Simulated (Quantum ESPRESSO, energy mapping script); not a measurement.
# VOF2 monolayer: J from the energies of magnetic orders (strain in the plane to area × 1.05)

Wanted: the magnetic order of VOF2 monolayer, its couplings and an estimate of its ordering temperature, by PBE+U (3.68 eV), QE, GBRV.

Method: PBE with U = 3.68 eV on V d, ortho-atomic projectors; plane waves, U on orthogonalised atomic orbitals unless named otherwise, collinear spin, no spin–orbit coupling, in Quantum ESPRESSO 7.5.

**1. Set-up**

The cell holds 4 atoms: 1 V, 1 O and 2 F. Cell: a = 3.161 Å, b = 3.824 Å, c = 17.495 Å, α = 90.0°, β = 90.0°, γ = 90.0°. It derives from VOF2. one layer cut from the bulk crystal, unrelaxed, 15 A of vacuum. Vacuum lies along c.

Coordinates:

```cif
data_structure
_symmetry_space_group_name_H-M 'P 1'
_symmetry_Int_Tables_number 1
_cell_length_a 3.1613
_cell_length_b 3.8240
_cell_length_c 17.4951
_cell_angle_alpha 90.000
_cell_angle_beta 90.000
_cell_angle_gamma 90.000
_cell_volume 211.50
loop_
_atom_site_label
_atom_site_type_symbol
_atom_site_fract_x
_atom_site_fract_y
_atom_site_fract_z
_atom_site_occupancy
V1 V 0.48022 0.46886 0.50000 1
O2 O 0.48022 0.01825 0.50000 1
F3 F 0.98022 0.52273 0.42869 1
F4 F 0.98022 0.52273 0.57131 1
```

The cell comes from a database of computed structures, and need not be the one that the compound takes in experiment.

This cell differs from the given one by: strain in the plane to area × 1.05. Atoms follow the cell and are not relaxed.

A Hubbard U penalises fractional filling of the shell. It raises the cost of virtual hops to the neighbours, so couplings that rest on such hops usually weaken. These runs use Quantum ESPRESSO.

**2. Run 1 (parallel; cell A, 8 atoms)**

The parallel order is the zero of energy for this cell and mesh.

The potential files are GBRV's for PBE; pw.x takes the functional from them.

pw.in reads:

```
&control
  calculation = 'scf'
  prefix = 'pw'
  outdir = './tmp/'
  pseudo_dir = './pseudo/'
  verbosity = 'low'
/
&system
  ibrav = 0
  nat = 8
  ntyp = 3
  ecutwfc = 45
  ecutrho = 360
  nbnd = 48
  occupations = 'smearing'
  smearing = 'fd'
  degauss = 0.00367493
  nspin = 2
  starting_magnetization(1) = 0.1538
/
&electrons
  conv_thr = 2.0e-08
  electron_maxstep = 120
  mixing_beta = 0.3
  mixing_mode = 'plain'
/
ATOMIC_SPECIES
  V 50.9415 V.upf
  O 15.9990 O.upf
  F 18.9984 F.upf
CELL_PARAMETERS angstrom
  6.32264939 0.00000000 0.00000000
  0.00000000 3.82402472 0.00000000
  0.00000000 0.00000000 17.49512100
ATOMIC_POSITIONS crystal
  V 0.24011050 0.46886400 0.50000000
  V 0.74011050 0.46886400 0.50000000
  O 0.24011050 0.01824700 0.50000000
  O 0.74011050 0.01824700 0.50000000
  F 0.49011050 0.52272900 0.42869100
  F 0.99011050 0.52272900 0.42869100
  F 0.49011050 0.52272900 0.57130900
  F 0.99011050 0.52272900 0.57130900
K_POINTS automatic
  4 6 1 0 0 0
HUBBARD {ortho-atomic}
U V-3d 3.68
```

Started as:

```bash
> OMP_NUM_THREADS=1 mpirun -n 4 pw.x -nk 4 -in pw.in > pw.out
```

The log of the run:

```text
Program PWSCF v.7.5 starts
[...]
unit-cell volume          =    2854.5217 (a.u.)^3
     number of atoms/cell      =            8
[...]
number of electrons       =        66.00
     number of Kohn-Sham states=           48
     kinetic-energy cutoff     =      45.0000  Ry
     charge density cutoff     =     360.0000  Ry
     scf convergence threshold =      2.0E-08
[...]
Exchange-correlation=  SLA  PW   PBX  PBC
[...]
Hubbard projectors: ortho-atomic
     Hubbard parameters of DFT+U (Dudarev formulation) in eV:
[...]
atomic species   magnetization
[...]
2 Sym. Ops. (no inversion) found
[...]
number of k points=    14  Fermi-Dirac smearing, width (Ry)=  0.0037
[...]
Number of occupied Hubbard levels =    6.0000
     Atomic wfc used for Hubbard projectors are orthogonalized
[...]
iteration #  1     ecut=    45.00 Ry     beta= 0.30
[...]
Number of occupied Hubbard levels =    4.0573
[...]
total energy              =    -548.52462031 Ry
     estimated scf accuracy    <       3.15230582 Ry
     total magnetization       =     2.00 Bohr mag/cell
     absolute magnetization    =     2.81 Bohr mag/cell
     iteration #  2     ecut=    45.00 Ry     beta= 0.30
[...]
total energy              =    -548.93568929 Ry
     estimated scf accuracy    <       2.36852204 Ry
     total magnetization       =     2.00 Bohr mag/cell
     absolute magnetization    =     4.84 Bohr mag/cell
     iteration #  3     ecut=    45.00 Ry     beta= 0.30
[...]
total energy              =    -549.31748475 Ry
     estimated scf accuracy    <       0.38580194 Ry
     total magnetization       =     2.00 Bohr mag/cell
     absolute magnetization    =     3.15 Bohr mag/cell
     iteration #  4     ecut=    45.00 Ry     beta= 0.30
[...]
total energy              =    -549.36320340 Ry
     estimated scf accuracy    <       0.06757248 Ry
     total magnetization       =     2.00 Bohr mag/cell
     absolute magnetization    =     3.46 Bohr mag/cell
     iteration #  5     ecut=    45.00 Ry     beta= 0.30
[...]
total energy              =    -549.37358982 Ry
     estimated scf accuracy    <       0.03844184 Ry
     total magnetization       =     2.00 Bohr mag/cell
     absolute magnetization    =     3.61 Bohr mag/cell
     iteration #  6     ecut=    45.00 Ry     beta= 0.30
[...]
total energy              =    -549.37228279 Ry
     estimated scf accuracy    <       0.01105277 Ry
     total magnetization       =     2.00 Bohr mag/cell
     absolute magnetization    =     3.51 Bohr mag/cell
     iteration #  7     ecut=    45.00 Ry     beta= 0.30
[...]
total energy              =    -549.37385737 Ry
     estimated scf accuracy    <       0.00065551 Ry
     total magnetization       =     2.00 Bohr mag/cell
     absolute magnetization    =     3.38 Bohr mag/cell
     iteration #  8     ecut=    45.00 Ry     beta= 0.30
[...]
total energy              =    -549.37400490 Ry
     estimated scf accuracy    <       0.00017462 Ry
     total magnetization       =     2.00 Bohr mag/cell
     absolute magnetization    =     3.35 Bohr mag/cell
     iteration #  9     ecut=    45.00 Ry     beta= 0.30
[...]
total energy              =    -549.37404466 Ry
     estimated scf accuracy    <       0.00005909 Ry
     total magnetization       =     2.00 Bohr mag/cell
     absolute magnetization    =     3.33 Bohr mag/cell
     iteration # 10     ecut=    45.00 Ry     beta= 0.30
[...]
total energy              =    -549.37406406 Ry
     estimated scf accuracy    <       0.00013869 Ry
     total magnetization       =     2.00 Bohr mag/cell
     absolute magnetization    =     3.30 Bohr mag/cell
     iteration # 11     ecut=    45.00 Ry     beta= 0.30
[...]
total energy              =    -549.37411815 Ry
     estimated scf accuracy    <       0.00005249 Ry
     total magnetization       =     2.00 Bohr mag/cell
     absolute magnetization    =     3.27 Bohr mag/cell
     iteration # 12     ecut=    45.00 Ry     beta= 0.30
[...]
total energy              =    -549.37412898 Ry
     estimated scf accuracy    <       0.00003280 Ry
     total magnetization       =     2.00 Bohr mag/cell
     absolute magnetization    =     3.24 Bohr mag/cell
     iteration # 13     ecut=    45.00 Ry     beta= 0.30
[...]
total energy              =    -549.37413786 Ry
     estimated scf accuracy    <       0.00001107 Ry
     total magnetization       =     2.00 Bohr mag/cell
     absolute magnetization    =     3.21 Bohr mag/cell
     iteration # 14     ecut=    45.00 Ry     beta= 0.30
[...]
total energy              =    -549.37414263 Ry
     estimated scf accuracy    <       0.00000040 Ry
[...]
atom   8 (R=0.132)  charge=  6.5354  magn= -0.0112
     End of self-consistent calculation
     =================== HUBBARD OCCUPATIONS ===================
     ------------------------ ATOM    1 ------------------------
     Tr[ns(  1)] (up, down, total) =   2.17128  0.88800  3.05928
     Atomic magnetic moment for atom   1 =   1.28328
     SPIN  1
     eigenvalues:
       0.204  0.299  0.332  0.346  0.990
     eigenvectors (columns):
      -0.000 -0.000  0.000 -0.400 -0.916
      -1.000  0.000  0.000  0.000 -0.000
      -0.000 -1.000 -0.000  0.000 -0.000
      -0.000 -0.000  0.000 -0.916  0.400
      -0.000  0.000 -1.000 -0.000  0.000
     occupation matrix ns (before diag.):
       0.887  0.000  0.000 -0.236 -0.000
       0.000  0.204 -0.000 -0.000 -0.000
       0.000 -0.000  0.299 -0.000  0.000
      -0.236 -0.000 -0.000  0.449  0.000
[...]
SPIN  2
     eigenvalues:
[...]
eigenvectors (columns):
[...]
occupation matrix ns (before diag.):
[...]
------------------------ ATOM    2 ------------------------
     Tr[ns(  2)] (up, down, total) =   2.17127  0.88801  3.05928
     Atomic magnetic moment for atom   2 =   1.28327
     SPIN  1
     eigenvalues:
[...]
eigenvectors (columns):
[...]
occupation matrix ns (before diag.):
[...]
SPIN  2
     eigenvalues:
[...]
eigenvectors (columns):
[...]
occupation matrix ns (before diag.):
       0.093  0.000 -0.000  0.087 -0.000
       0.000  0.179 -0.000 -0.000 -0.000
      -0.000 -0.000  0.177 -0.000  0.000
       0.087 -0.000 -0.000  0.251 -0.000
      -0.000 -0.000  0.000 -0.000  0.189
     Number of occupied Hubbard levels =    6.1186
 ------ SPIN UP ------------
          k = 0.0000 0.0000 0.0000 ( 14589 PWs)   bands (ev):
   -70.7606 -70.7522 -44.6516 -44.6437 -44.5614 -44.4653 -44.4378 -44.4348
   -27.2625 -26.9251 -26.8133 -26.7202 -21.6570 -21.5272 -10.5806 -10.1418
    -9.5915  -9.1533  -9.0766  -8.5519  -8.5491  -8.4912  -8.1644  -8.0242
    -7.5929  -7.5161  -7.0538  -6.8959  -6.7998  -6.6819  -6.5347  -6.3215
    -5.9834  -5.9435  -3.6785  -3.6351  -3.4796  -3.4581  -2.3497  -2.2899
    -1.8337  -1.1187   1.5834   2.2475   2.5599   3.8095   4.0828   5.3425
          k = 0.0000 0.2756 0.0000 ( 14557 PWs)   bands (ev):
   -70.7605 -70.7523 -44.6576 -44.6495 -44.5609 -44.4650 -44.4374 -44.4345
   -27.2549 -26.9219 -26.8118 -26.7175 -21.5292 -21.3893 -10.5734 -10.1334
    -9.5880  -9.1655  -9.1271  -8.8579  -8.7399  -8.5431  -8.3341  -8.1676
    -7.9627  -7.5886  -7.5556  -7.3984  -6.6867  -6.6376  -6.5398  -6.3612
[...]
k = 0.0000 0.5511 0.0000 ( 14556 PWs)   bands (ev):
[...]
k = 0.0000-0.8267 0.0000 ( 14564 PWs)   bands (ev):
[...]
k = 0.2500 0.0000 0.0000 ( 14534 PWs)   bands (ev):
[...]
k = 0.2500 0.2756 0.0000 ( 14555 PWs)   bands (ev):
[...]
k = 0.2500 0.5511 0.0000 ( 14524 PWs)   bands (ev):
[...]
k = 0.2500-0.8267 0.0000 ( 14568 PWs)   bands (ev):
[...]
k =-0.5000 0.0000 0.0000 ( 14606 PWs)   bands (ev):
[...]
k =-0.5000 0.2756 0.0000 ( 14570 PWs)   bands (ev):
[...]
k =-0.5000 0.5511 0.0000 ( 14522 PWs)   bands (ev):
[...]
k =-0.5000-0.8267 0.0000 ( 14528 PWs)   bands (ev):
[...]
k =-0.2500 0.2756 0.0000 ( 14555 PWs)   bands (ev):
[...]
k =-0.2500 0.5511 0.0000 ( 14524 PWs)   bands (ev):
[...]
------ SPIN DOWN ----------
          k = 0.0000 0.0000 0.0000 ( 14589 PWs)   bands (ev):
[...]
k = 0.0000 0.2756 0.0000 ( 14557 PWs)   bands (ev):
[...]
k = 0.0000 0.5511 0.0000 ( 14556 PWs)   bands (ev):
[...]
k = 0.0000-0.8267 0.0000 ( 14564 PWs)   bands (ev):
[...]
k = 0.2500 0.0000 0.0000 ( 14534 PWs)   bands (ev):
[...]
k = 0.2500 0.2756 0.0000 ( 14555 PWs)   bands (ev):
[...]
k = 0.2500 0.5511 0.0000 ( 14524 PWs)   bands (ev):
[...]
k = 0.2500-0.8267 0.0000 ( 14568 PWs)   bands (ev):
[...]
k =-0.5000 0.0000 0.0000 ( 14606 PWs)   bands (ev):
[...]
k =-0.5000 0.2756 0.0000 ( 14570 PWs)   bands (ev):
[...]
k =-0.5000 0.5511 0.0000 ( 14522 PWs)   bands (ev):
[...]
k =-0.5000-0.8267 0.0000 ( 14528 PWs)   bands (ev):
[...]
k =-0.2500 0.2756 0.0000 ( 14555 PWs)   bands (ev):
[...]
k =-0.2500 0.5511 0.0000 ( 14524 PWs)   bands (ev):
[...]
-27.1928 -26.9659 -26.8131 -26.7389 -21.6021 -21.4935  -9.7885  -9.6336
    -9.4815  -9.4742  -9.3968  -9.1807  -9.0667  -8.8493  -8.7499  -8.5994
    -8.1170  -8.0357  -7.8086  -7.5768  -6.9044  -6.6445  -6.4689  -6.4271
    -1.6482  -1.6023  -1.5842  -1.5797  -1.1107  -1.0488  -0.9405  -0.6031
     0.0593   0.4679   3.3324   3.5864   4.1213   5.0231   5.1763   5.3593
     the Fermi energy is    -4.8365 ev
!    total energy              =    -549.37414310 Ry
     estimated scf accuracy    <       0.00000002 Ry
     smearing contrib. (-TS)   =      -0.00000000 Ry
     internal energy E=F+TS    =    -549.37414310 Ry
     The total energy is F=E-TS. E is the sum of the following terms:
     one-electron contribution =   -2642.34316967 Ry
     hartree contribution      =    1325.00914272 Ry
     xc contribution           =     -90.62792754 Ry
     ewald contribution        =     858.17332160 Ry
     Hubbard energy            =       0.41448980 Ry
     total magnetization       =     2.00 Bohr mag/cell
     absolute magnetization    =     3.20 Bohr mag/cell
     convergence has been achieved in  16 iterations
=------------------------------------------------------------------------------=
   JOB DONE.
=------------------------------------------------------------------------------=
```

Wall time 2.8 min (4 MPI ranks of Arm Neoverse V1, shared host); peak memory 2.3 GiB; 11 min of CPU time.

Spin moment in the sphere by atom:

```
atom  spin moment in the sphere (μB)
  V1                           0.892
  V2                           0.892
  O3                          -0.213
  O4                          -0.213
  F5                          -0.011
  F6                          -0.011
  F7                          -0.011
  F8                          -0.011
```

The run ends ferromagnetic.

**3. Run 2 (compensated +−; cell A, 8 atoms)**

This order reverses 2 of the 2 neighbours at 3.16 Å and 0 of the 2 neighbours at 3.82 Å, counted for an average magnetic atom.

Edit pw.in of step 2 so:

```diff
@@ -10,6 +10,6 @@
   nat = 8
-  ntyp = 3
+  ntyp = 4
   ecutwfc = 45
   ecutrho = 360
-  nbnd = 48
+  nbnd = 46
   occupations = 'smearing'
@@ -19,2 +19,3 @@
   starting_magnetization(1) = 0.1538
+  starting_magnetization(2) = -0.1538
 /
@@ -27,3 +28,4 @@
 ATOMIC_SPECIES
-  V 50.9415 V.upf
+  V1 50.9415 V.upf
+  V2 50.9415 V.upf
   O 15.9990 O.upf
@@ -35,4 +37,4 @@
 ATOMIC_POSITIONS crystal
-  V 0.24011050 0.46886400 0.50000000
-  V 0.74011050 0.46886400 0.50000000
+  V1 0.24011050 0.46886400 0.50000000
+  V2 0.74011050 0.46886400 0.50000000
   O 0.24011050 0.01824700 0.50000000
@@ -46,2 +48,3 @@
 HUBBARD {ortho-atomic}
-U V-3d 3.68
+U V1-3d 3.68
+U V2-3d 3.68
```

The log of the run:

```text
[banner, memory and clock lines left out]
Program PWSCF v.7.5 starts
[...]
unit-cell volume          =    2854.5217 (a.u.)^3
     number of atoms/cell      =            8
[...]
number of electrons       =        66.00
     number of Kohn-Sham states=           46
     kinetic-energy cutoff     =      45.0000  Ry
     charge density cutoff     =     360.0000  Ry
     scf convergence threshold =      2.0E-08
[...]
Exchange-correlation=  SLA  PW   PBX  PBC
[...]
Hubbard projectors: ortho-atomic
     Hubbard parameters of DFT+U (Dudarev formulation) in eV:
[...]
atomic species   magnetization
[...]
2 Sym. Ops. (no inversion) found
[...]
number of k points=    14  Fermi-Dirac smearing, width (Ry)=  0.0037
[...]
Number of occupied Hubbard levels =    6.0000
     Atomic wfc used for Hubbard projectors are orthogonalized
[...]
iteration #  1     ecut=    45.00 Ry     beta= 0.30
[...]
Number of occupied Hubbard levels =    4.0705
[...]
total energy              =    -548.53730207 Ry
     estimated scf accuracy    <       3.12967490 Ry
     total magnetization       =     0.00 Bohr mag/cell
     absolute magnetization    =     2.76 Bohr mag/cell
     iteration #  2     ecut=    45.00 Ry     beta= 0.30
[...]
total energy              =    -548.95103157 Ry
     estimated scf accuracy    <       2.26516283 Ry
     total magnetization       =    -0.00 Bohr mag/cell
     absolute magnetization    =     4.78 Bohr mag/cell
     iteration #  3     ecut=    45.00 Ry     beta= 0.30
[...]
total energy              =    -549.31762672 Ry
     estimated scf accuracy    <       0.38767375 Ry
     total magnetization       =    -0.00 Bohr mag/cell
     absolute magnetization    =     3.07 Bohr mag/cell
[...]
total energy              =    -549.37287806 Ry
[...]
iteration # 15     ecut=    45.00 Ry     beta= 0.30
[...]
total energy              =    -549.37287816 Ry
     estimated scf accuracy    <       0.00000008 Ry
     total magnetization       =     0.00 Bohr mag/cell
     absolute magnetization    =     3.13 Bohr mag/cell
     iteration # 16     ecut=    45.00 Ry     beta= 0.30
[...]
Magnetic moment per site  (integrated on atomic sphere of radius R)
     atom   1 (R=0.112)  charge=  8.8362  magn=  0.8767
     atom   2 (R=0.112)  charge=  8.8371  magn= -0.8768
[...]
SPIN  2
     eigenvalues:
[...]
eigenvectors (columns):
[...]
occupation matrix ns (before diag.):
[...]
-0.238 -0.000 -0.000  0.445  0.000
      -0.000 -0.000  0.000  0.000  0.324
     Number of occupied Hubbard levels =    6.1158
 ------ SPIN UP ------------
          k = 0.0000 0.0000 0.0000 ( 14589 PWs)   bands (ev):
   -70.7582 -69.4765 -44.6452 -44.5038 -44.4595 -43.9567 -43.0417 -42.8113
   -27.2604 -26.9243 -26.8209 -26.7239 -21.9376 -21.5919 -10.2650  -9.9185
    -9.5470  -9.1452  -9.0596  -8.5759  -8.5578  -8.4002  -8.1260  -7.9776
[...]
-1.0056  -0.6678   1.6363   2.2647   2.6031   3.8420
          k = 0.0000 0.2756 0.0000 ( 14557 PWs)   bands (ev):
[...]
-0.7967  -0.6667   2.0592   2.5304   2.9210   4.1046
          k = 0.0000 0.5511 0.0000 ( 14556 PWs)   bands (ev):
[...]
-0.4733   0.2819   3.0946   3.3131   3.8528   4.8768
          k = 0.0000-0.8267 0.0000 ( 14564 PWs)   bands (ev):
[...]
k = 0.2500-0.8267 0.0000 ( 14568 PWs)   bands (ev):
[...]
k =-0.5000 0.0000 0.0000 ( 14606 PWs)   bands (ev):
[...]
k =-0.5000 0.2756 0.0000 ( 14570 PWs)   bands (ev):
[...]
k =-0.5000 0.5511 0.0000 ( 14522 PWs)   bands (ev):
[...]
k =-0.5000-0.8267 0.0000 ( 14528 PWs)   bands (ev):
[...]
------ SPIN DOWN ----------
[...]
k = 0.0000-0.8267 0.0000 ( 14564 PWs)   bands (ev):
[...]
k = 0.2500 0.2756 0.0000 ( 14555 PWs)   bands (ev):
[...]
k = 0.2500 0.5511 0.0000 ( 14524 PWs)   bands (ev):
[...]
k = 0.2500-0.8267 0.0000 ( 14568 PWs)   bands (ev):
[...]
k =-0.5000-0.8267 0.0000 ( 14528 PWs)   bands (ev):
[...]
k =-0.2500 0.2756 0.0000 ( 14555 PWs)   bands (ev):
[...]
-0.7809  -0.7761   2.3034   2.7738   3.1638   4.2148
          k =-0.2500 0.5511 0.0000 ( 14524 PWs)   bands (ev):
[...]
-8.1241  -8.0417  -7.8291  -7.5762  -6.8830  -6.6700  -6.3704  -6.3527
    -6.2125  -2.6597  -2.5771  -1.7104  -1.6301  -1.4914  -1.1096  -0.7801
    -0.4519   0.2613   3.2977   3.5599   4.0782   4.9922
     the Fermi energy is    -4.8762 ev
!    total energy              =    -549.37287836 Ry
     estimated scf accuracy    <       0.00000001 Ry
     smearing contrib. (-TS)   =      -0.00000000 Ry
     internal energy E=F+TS    =    -549.37287836 Ry
     The total energy is F=E-TS. E is the sum of the following terms:
     one-electron contribution =   -2642.32381477 Ry
     hartree contribution      =    1324.98938981 Ry
     xc contribution           =     -90.62639571 Ry
     ewald contribution        =     858.17332160 Ry
     Hubbard energy            =       0.41462071 Ry
     total magnetization       =     0.00 Bohr mag/cell
     absolute magnetization    =     3.13 Bohr mag/cell
     convergence has been achieved in  16 iterations
```

The job ended after 2.8 min (4 MPI ranks; peak memory 2.5 GiB).

Spin moment in the sphere by atom:

```
atom  spin moment in the sphere (μB)
  V1                           0.877
  V2                          -0.877
  O3                          -0.202
  O4                           0.202
  F5                           0.000
  F6                           0.000
  F7                           0.000
  F8                           0.000
```

The run ends antiferromagnetic, 8.60 meV a magnetic atom above the parallel order of its cell, a difference that unlike orbital or electronic states can set, not exchange alone.

(Continued in part 2 of 2.)

[Logs and program files are shortened in this print: banners, set-up blocks, solver, clock and traceback lines can be left out without a mark of their own.]

[Logs are printed without paths, hosts, clocks, repeated set-up lines and the standing remarks that a program may print on its own settings, such as how far it seeks lower states.]

[Hosts, paths, dates, database ids (printed as entryN), source tags and the programs' standing remarks are cut or masked in the printed files.]

[Where a cell is said to come from a database of computed structures, the database is the Materials Project.]
